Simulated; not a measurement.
**Where V_Br puts its levels in the gap of KBr (Fm-3m)**

Aim: at which Fermi levels does V_Br in KBr (Fm-3m) change its charge? The model is a cell of 54 host atoms with 1 Br taken out.

Program: an electronic-structure code. Level of theory: place-levels on PBEsol runs: charge-transition levels and formation energies with image-charge correction and potential alignment at the atomic sites; PAW set soft_1. Results are calculated unless marked as measured.

**1. The structure**

The cell holds 53 atoms: 27 K and 26 Br. Its edges and angles: a = 13.895 Å, b = 13.895 Å, c = 13.895 Å, α = 60.0°, β = 60.0°, γ = 60.0°. It derives from KBr (space group Fm-3m). Nearest the centre at fractional (0.500, 0.500, 0.500): K46 at 3.27 Å, K50 at 3.27 Å, K34 at 3.27 Å, K28 at 3.27 Å, K44 at 3.27 Å, K32 at 3.27 Å, Br10 at 4.63 Å, Br22 at 4.63 Å.

As a file:

```xyz
53
Lattice="0.0000 9.8249 9.8249 9.8249 0.0000 9.8249 9.8249 9.8249 0.0000" Properties=species:S:1:pos:R:3 pbc="T T T"
K     0.0000    0.0000    0.0000
Br    3.2750    3.2750    3.2750
K     3.2750    3.2750    0.0000
Br    6.5499    6.5499    3.2750
K     6.5499    6.5499    0.0000
Br    9.8249    9.8249    3.2750
K     3.2750    0.0000    3.2750
Br    6.5499    3.2750    6.5499
K     6.5499    3.2750    3.2750
Br    9.8249    6.5499    6.5499
K     9.8249    6.5499    3.2750
Br   13.0999    9.8249    6.5499
K     6.5499    0.0000    6.5499
Br    9.8249    3.2750    9.8249
K     9.8249    3.2750    6.5499
Br   13.0999    6.5499    9.8249
K    13.0999    6.5499    6.5499
Br   16.3748    9.8249    9.8249
K     0.0000    3.2750    3.2750
Br    3.2750    6.5499    6.5499
K     3.2750    6.5499    3.2750
Br    6.5499    9.8249    6.5499
K     6.5499    9.8249    3.2750
Br    9.8249   13.0999    6.5499
K     3.2750    3.2750    6.5499
Br    6.5499    6.5499    9.8249
K     6.5499    6.5499    6.5499
K     9.8249    9.8249    6.5499
Br   13.0999   13.0999    9.8249
K     6.5499    3.2750    9.8249
Br    9.8249    6.5499   13.0999
K     9.8249    6.5499    9.8249
Br   13.0999    9.8249   13.0999
K    13.0999    9.8249    9.8249
Br   16.3748   13.0999   13.0999
K     0.0000    6.5499    6.5499
Br    3.2750    9.8249    9.8249
K     3.2750    9.8249    6.5499
Br    6.5499   13.0999    9.8249
K     6.5499   13.0999    6.5499
Br    9.8249   16.3748    9.8249
K     3.2750    6.5499    9.8249
Br    6.5499    9.8249   13.0999
K     6.5499    9.8249    9.8249
Br    9.8249   13.0999   13.0999
K     9.8249   13.0999    9.8249
Br   13.0999   16.3748   13.0999
K     6.5499    6.5499   13.0999
Br    9.8249    9.8249   16.3748
K     9.8249    9.8249   13.0999
Br   13.0999   13.0999   16.3748
K    13.0999   13.0999   13.0999
Br   16.3748   16.3748   16.3748
```

Screening for the image-charge correction: ε∞ = 2.62, ε0 = 5.31, from a response run on this crystal (DFPT, PBEsol) at that run's own cell.

The cell's shortest repeat is 13.9 Å.

**2. What was run first**

Levels follow from differences of total energies between charge states, each relaxed by itself.

Random displacements of about 0.05 Å break the site symmetry at the start, so that the relaxation can reach a distorted minimum if there is one. Forces are taken at one point at (¼, ¼, ¼). The cell holds 1 electron more than the neutral one, with a uniform background that keeps it neutral on the whole.

The sampling was tested on the host first: at the k-points planned (1x1x1 shifted 0.25 0.25 0.25) its energy lies 0.002 eV an atom from the dense-mesh value, under the bound of 0.02 eV set for this test; that bounds the host's error, not the defect's.

One state's input; the others differ in charge, spin, start and seed, and in occupations where the table says so.

qm1.relax/input.yaml

```yaml
crystal:
  lattice:
    - [0.0, 3.27496591, 3.27496591]
    - [3.27496591, 0.0, 3.27496591]
    - [3.27496591, 3.27496591, 0.0]
  atoms:
    - { symbol: K, position: [0.0, 0.0, 0.0] }
    - { symbol: Br, position: [0.5, 0.5, 0.5] }
  supercell: [3, 3, 3]
  defects: [{ vacancy: 27 }]
total_charge: -1
basis:
  ecutwfc: 420
  xc_grid: 2
hamiltonian:
  xc: pbesol
  pseudopotentials: { kind: paw, paw: { folder: soft_1 }, xc_functional: pbe }
kpoints:
  mp_grid: { grid: [1, 1, 1], shift: [0.25, 0.25, 0.25] }
scf:
  occupations: { method: fixed }
  max_iter: 60
output:
  forces: true
  charged_corrections: { epsilon: 2.62, static_epsilon: 5.31 }
relax:
  f_tol: 0.02
  max_steps: 80
  random_displacement: { amplitude: 0.05, seed: 6243 }
checkpoint:
  write: "../qm1.relax.run"
  compress: false
  write_wavefunctions: true
  write_every: 100000
```

On the command line:

```bash
$ dft run input.yaml --threads 4 --pin off --max-ram 15073MiB --backend cpu --events-out ev --progress --plain --runs-dir out
```

The relaxed structure is kept and the sampling changed to a 2×2×2 shifted mesh.

The run of this state that the levels use, under PBEsol:

qm1.point/input.yaml

```yaml
crystal:
  checkpoint: "../qm1.relax.run"
  host: checkpoint
total_charge: -1
basis:
  ecutwfc: 420
  xc_grid: 2
hamiltonian:
  xc: pbesol
  pseudopotentials: { kind: paw, paw: { folder: soft_1 }, xc_functional: pbe }
kpoints:
  mp_grid: { grid: [2, 2, 2], shift: [0.5, 0.5, 0.5] }
scf:
  occupations: { method: fermi_dirac, width: 0.01 }
  max_iter: 60
output:
  forces: true
  eigenvalues: true
  charged_corrections:
    epsilon: 2.62
    static_epsilon: 5.31
    defect_position: [0.5, 0.5, 0.5]
  eigenstates: { localisation: true }
  populations: true
  band_densities: [{ bands: [v1, v1] }, { bands: [c1, c1] }]
  write_density: true
  write_potential: true
  volumetric_format: npy
  elf: true
checkpoint:
  read: "../qm1.relax.run"
  write: "../qm1.point.run"
  compress: false
  write_wavefunctions: false
  write_every: 100000
```

Relaxations under PBEsol at one point at (¼, ¼, ¼); times on 4 threads of Arm Neoverse V1, shared host:

| charge | moment (μB) | occupations | outcome | steps | largest displacement against the far atoms (Å) | time |
| --- | --- | --- | --- | --- | --- | --- |
| −1 | 0 | fixed | converged | 3 | 0.05 | 70 s |
| 0 | 1 | fixed | converged | 3 | 0.04 | 2.3 min |
| +1 | 0 | fixed | converged | 4 | 0.24 | 80 s |
| −1 | 2 | fixed | converged | 3 | 0.01 | 2.4 min |

Single points under PBEsol at a 2×2×2 shifted mesh; times on 4 threads of Arm Neoverse V1, shared host:

| charge | moment (μB) | occupations | outcome | time |
| --- | --- | --- | --- | --- |
| −1 | 0 | fermi-dirac | converged | 2.8 min |
| 0 | 1 | fermi-dirac | converged | 6.4 min |
| +1 | 0 | fermi-dirac | converged | 2.4 min |
| −1 | 2 | fermi-dirac | converged | 6.2 min |

Distances (Å) from the ideal centre to the nearest atoms after relaxation with PBEsol:

| charge | moment (μB) | 1. | 2. | 3. | 4. | 5. | 6. |
| --- | --- | --- | --- | --- | --- | --- | --- |
| −1 | 0 | K 3.22 | K 3.23 | K 3.23 | K 3.23 | K 3.23 | K 3.23 |
| −1 | 2 | K 3.27 | K 3.28 | K 3.28 | K 3.28 | K 3.28 | K 3.28 |
| 0 | 1 | K 3.31 | K 3.31 | K 3.31 | K 3.31 | K 3.31 | K 3.31 |
| +1 | 0 | K 3.51 | K 3.52 | K 3.52 | K 3.52 | K 3.52 | K 3.52 |

**3. place-levels, PBEsol**

A charged cell interacts with its images and the background, and its potential has another zero than the host's. place-levels removes the first by a point-charge model, screened by the static dielectric constant since the ions have relaxed around the charge, and the second by comparing potentials at atoms far from the defect.

The host is a run of the defect-free crystal in the same cutoffs, grids and k-points, so that basis and sampling errors cancel in part in the differences. The host is run in a cell of 2 atoms on a matching mesh. Its band edges are searched through the zone by a band path, so the gap is smaller than, or equal to, that on the mesh. Chemical potentials are energies per atom of Br (solid Br2 (Cmce)), run with the same functional and cutoff.

levels.point.yaml

```yaml
host:
  run: host.point.run
states: [qm1.point.run, q0_M1.point.run, qp1.point.run, qm1_M2.point.run]
geometry_from:
  qm1.point.run: qm1.relax.run
  q0_M1.point.run: q0_M1.relax.run
  qp1.point.run: qp1.relax.run
  qm1_M2.point.run: qm1_M2.relax.run
chemical_potentials:
  Br:
    energy: -2736.484622
    dataset: "<sha256 of the dataset>"
epsilon: 2.62
static_epsilon: 5.31
vertical:
  - { from: qm1.point.run, to: qm1.point_neutral.run }
  - { from: qp1.point.run, to: qp1.point_neutral.run }
  - { from: qm1_M2.point.run, to: qm1_M2.point_neutral.run }
```

On the command line:

```bash
$ dft place-levels levels.point.yaml -- --threads 4 --pin off --max-ram 15073MiB
```

Numbers of over 12 decimals in the logs are rounded to 6 here.

The log of the run:

```text
[... repeated set-up lines and file paths are left out, and long positions are rounded to six places ...]
(+1/0) 3.663 eV above the valence edge, 0.675 eV under the conduction edge
(0/-1) 4.429 eV above the valence edge (+4.680 eV without the band-filling correction), in the conduction band
formation energy of charge +1: +0.234 eV with the Fermi level at the valence edge
formation energy of charge 0: +3.897 eV with the Fermi level at the valence edge
formation energy of charge -1: +8.326 eV with the Fermi level at the valence edge
vertical -1 to 0: no energy, since no alignment is typed
  the change from vertical[0].from (qm1.point.run) to vertical[0].to (qm1.point_neutral.run): by its potential at epsilon 2.62 it stands at 0.500 0.500 0.500, with an rms radius of about 4.0 Å (2.3 2.3 2.3 Å across the planes of the cell's vectors); [...]
vertical +1 to 0: no energy, since no alignment is typed
  the change from vertical[1].from (qp1.point.run) to vertical[1].to (qp1.point_neutral.run): by its potential at epsilon 2.62 it stands at 0.500 0.500 0.500, with an rms radius of about 2.5 Å (1.5 1.5 1.5 Å across the planes of the cell's vectors); [...]
vertical -1 to 0: no energy, since no alignment is typed
  the change from vertical[2].from (qm1_M2.point.run) to vertical[2].to (qm1_M2.point_neutral.run): by its potential at epsilon 2.62 it is spread over the cell along a vector, with an rms radius of about 9.5 Å (5.5 5.5 5.5 Å across the planes of the cell's [...]
  edges by pbesol, gap 4.338 eV; the host is sampled to repeats of 27.79 Å
  the defect's cells are sampled to repeats of 27.79 Å, like sampling
  charge +1: -112176.3600 eV with its correction of +0.178 eV, at epsilon 5.31, aligned at sites: -0.1382 eV, mean over 21 atomic sites at or beyond 6.95 Å from the defect at [0.5000, 0.5000, 0.5000], with +0.000000 for the charge's moments and without [...]
  charge 0: +0.000 eV for its dipole among its images, +0.000 omitted
  charge -1: -112165.7296 eV with its correction of +0.397 eV, at epsilon 5.31, aligned at sites: -0.0803 eV, mean over 21 atomic sites at or beyond 6.95 Å from the defect at [0.5000, 0.5000, 0.5000], with -0.000000 for the charge's moments and without [...]
  charge -1: states[3] (qm1_M2.point.run) stands 0.431 eV higher, with a moment of 2.00 μB against 0.00
  of states[2] (qp1.point.run): its alignment with the host at atomic sites is doubtful: the cell is too small to show whether the defect's potential has decayed: take a larger one
  of states[1] (q0_M1.point.run): its alignment with the host at atomic sites is doubtful: the cell is too small to show whether the defect's potential has decayed: take a larger one
  of states[0] (qm1.point.run): it parts from the run at its places by a charge that spreads by about 2.3 Å along one vector (2 Å or more is wide), by its potential at epsilon 2.62, taken for that of held ions (one typed too small widens it), where the cell [...]
  of states[3] (qm1_M2.point.run): it parts from the run at its places by a charge that spreads by about 5.5 Å along one vector (2 Å or more is wide), by its potential at epsilon 2.62, taken for that of held ions (one typed too small widens it), where the [...]
  of vertical[0].from (qm1.point.run): it parts from the run at its places by a charge that spreads by about 2.3 Å along one vector (2 Å or more is wide), by its potential at epsilon 2.62, taken for that of held ions (one typed too small widens it), where the [...]
  of vertical[2].from (qm1_M2.point.run): its moments are held at its close (magnetization.spin_locking), by a field of 0.318 eV a Bohr magneton, and its energy and levels are of the state that this holds: a run that lets them go can end lower; [...]
```

It took 0.47 s on 4 threads of Arm Neoverse V1, shared host.

Levels between the charges placed, in eV above the valence top:

|  | gap (eV) | (+1/0) | (0/−1) |
| --- | --- | --- | --- |
| PBEsol | 4.34 | 3.66 | 4.43 |

Corrections by state:

| charge | moment (μB) | image terms and alignment (eV) | band filling (eV) | ε used | over the lowest of its charge, as the program ranks them, band filling apart (eV) |
| --- | --- | --- | --- | --- | --- |
| +1 | 0.0 | 0.178 | - | 5.31 | 0.000 |
| 0 | 1.0 | 0.000 | - | - | 0.000 |
| −1 | 0.0 | 0.397 | -0.251 | 5.31 | 0.000 |
| −1 | 2.0 | 0.346 | - | 5.31 | 0.431 |

The charged structures listed were also run neutral, and place-levels reads from each pair, by the potential or the spins, how wide the charge is by which they differ; that can be the carrier of either run.

| charge | rms radius (Å) | spread where it is widest against the cell (Å) | wide from (Å) | reading |
| --- | --- | --- | --- | --- |
| +1 | 2.5 | 1.45 | 1.96 | narrow |
| −1 | 4.0 | 2.33 | 1.96 | wide |

The neutral runs of these pairs need not share the spin of the lowest neutral state, and very wide values only mean spread over the cell.

From the program's caveats on the states, each cut to its opening words:

- charge +1, 0 (1 μB), −1, −1 (2 μB): its alignment with the host at atomic sites is doubtful: the cell is too small to show whether the defect's potential has decayed: take a larger one
- charge −1: it parts from the run at its places by a charge that spreads by about 2.3 Å along one vector (2 Å or more is wide), by its potential at epsilon 2.62, taken for [...]
- charge −1: a band-filling correction moves a carrier to the host's band edge, which changes its energy by -0.251 eV
- charge −1 (2 μB): it parts from the run at its places by a charge that spreads by about 5.5 Å along one vector (2 Å or more is wide), by its potential at epsilon 2.62, taken for [...]
- charge −1 (2 μB): its moments are held at its close (magnetization.spin_locking), by a field of 0.318 eV a Bohr magneton, and its energy and levels are of the state that this [...]

The host's formation energy from the elements is -1.741 eV per atom; it sets how far the chemical potentials can move.

Limit set by the element alone; other compounds of these elements are not counted. Chemical potentials from the elements' reference states: Br 0.00 eV, K -3.48 eV. Formation energies (Br-rich), with the Fermi level at the valence top and at the conduction bottom (gap 4.34 eV):

| charge | at valence top (eV) | at conduction bottom (eV) | correction included (eV) |
| --- | --- | --- | --- |
| +1 | 0.23 | 4.57 | 0.18 |
| 0 | 3.90 | 3.90 | 0.00 |
| −1 | 8.33 | 3.99 | 0.15 |

| Fermi level (eV) | lowest formation energy (eV) |
| --- | --- |
| 0.00 | 0.23 |
| 0.39 | 0.63 |
| 0.79 | 1.02 |
| 1.18 | 1.42 |
| 1.58 | 1.81 |
| 1.97 | 2.20 |
| 2.37 | 2.60 |
| 2.76 | 3.00 |
| 3.16 | 3.39 |
| 3.55 | 3.78 |
| 3.94 | 3.90 |
| 4.34 | 3.90 |

Limit set by the element alone; other compounds of these elements are not counted. Chemical potentials from the elements' reference states: K 0.00 eV, Br -3.48 eV. Formation energies (K-rich), with the Fermi level at the valence top and at the conduction bottom (gap 4.34 eV):

| charge | at valence top (eV) | at conduction bottom (eV) | correction included (eV) |
| --- | --- | --- | --- |
| +1 | -3.25 | 1.09 | 0.18 |
| 0 | 0.42 | 0.42 | 0.00 |
| −1 | 4.84 | 0.51 | 0.15 |

```csv
Fermi level (eV),lowest formation energy (eV)
0.00,-3.25
0.39,-2.85
0.79,-2.46
1.18,-2.07
1.58,-1.67
1.97,-1.28
2.37,-0.88
2.76,-0.49
3.16,-0.09
3.55,0.30
3.94,0.42
4.34,0.42
```

**4. Effect of the sampling**

The relaxations' own energies give the levels at their sampling, for comparison.

levels.relax_mesh.yaml

```yaml
host:
  run: host.relax.run
states: [qm1.relax.run, q0_M1.relax.run, qp1.relax.run, qm1_M2.relax.run]
chemical_potentials:
  Br:
    energy: -2736.484622
    dataset: "<sha256 of the dataset>"
```

On the command line:

```bash
$ dft place-levels levels.relax_mesh.yaml -- --threads 4 --pin off --max-ram 15073MiB
```

The log of the run:

```text
(+1/0) 3.591 eV above the valence edge, 0.746 eV under the conduction edge
(0/-1) 4.429 eV above the valence edge, in the conduction band
formation energy of charge +1: +0.229 eV with the Fermi level at the valence edge
formation energy of charge 0: +3.820 eV with the Fermi level at the valence edge
formation energy of charge -1: +8.248 eV with the Fermi level at the valence edge
  edges by pbesol, gap 4.336 eV; the host is sampled to repeats of 13.89 Å
[... the lines on each state left out ...]
```

Elapsed: 0.14 s, on 4 threads.

Levels between neighbouring charges, in eV above the valence top:

|  | gap (eV) | (+1/0) | (0/−1) |
| --- | --- | --- | --- |
| one point at (¼, ¼, ¼) | 4.34 | 3.59 | 4.43 |
| a 2×2×2 shifted mesh | 4.34 | 3.66 | 4.43 |

Going from one point at (¼, ¼, ¼) to a 2×2×2 shifted mesh moves the levels that carry no band-filling term by up to 0.07 eV and formation energies against the elements by up to 0.08 eV; band-filling terms, which differ between samplings, are in these energies.

**5. Summary of results**

| Property | Result |
| --- | --- |
| gap of the host | 4.34 eV (PBEsol) |
| level (plus 1/0) | 3.66 eV above the valence top |
| level (0/minus 1) | 4.43 eV above the valence top, past the conduction bottom (4.68 eV above the valence top without the band-filling term) |
| lowest of the charges placed, just above the valence top (0.02 eV) | +1 |
| lowest of the charges placed, just below the conduction bottom (0.02 eV) | 0 |
| lowest formation energy at mid-gap of the charges run, Br-rich | 2.40 eV |
| lowest formation energy at mid-gap of the charges run, K-rich | -1.08 eV |

What this shows: Of the charges placed (−1, 0 and +1), the lowest changes at 3.66 eV (+1/0) above the valence top, in a gap of 4.34 eV. Charges above +1 were not placed, so these runs say nothing of levels that involve them. States placed: +1 at 0 μB; 0 at 1 μB; −1 at 0 μB and 2 μB. Other spin states or structures, where not listed, weren't placed. The program finds carriers beyond a band edge of the host and adds a band-filling term at charge −1 (-0.25 eV); steps to such a charge show no bound level, and a defect level inside a band would be read the same way. Going from one point at (¼, ¼, ¼) to a 2×2×2 shifted mesh moves the levels that carry no band-filling term by up to 0.07 eV and formation energies against the elements by up to 0.08 eV; band-filling terms, which differ between samplings, are in these energies. The program doubts the alignment of potentials for at least one state, a sign that the cell is small. Limits: PBEsol makes the gap too small and tends to spread out bound carriers.

[Logs are printed without paths, hosts, clocks, repeated set-up lines and the standing remarks that a program may print on its own settings, such as how far it seeks lower states.]

[Hosts, paths, dates, database ids (printed as entryN), source tags and the programs' standing remarks are cut or masked in the printed files.]

[Where a table of states has a column of steps, it counts the stored structures, which are thinned; the runs took as many ionic steps or more.]

[A defect's name tells the site on which it was built; relaxed atoms can leave that site.]

[For some hosts the program warned that the k-mesh of the response run may be too coarse for force constants and the static dielectric constant; such warnings are not shown here.]
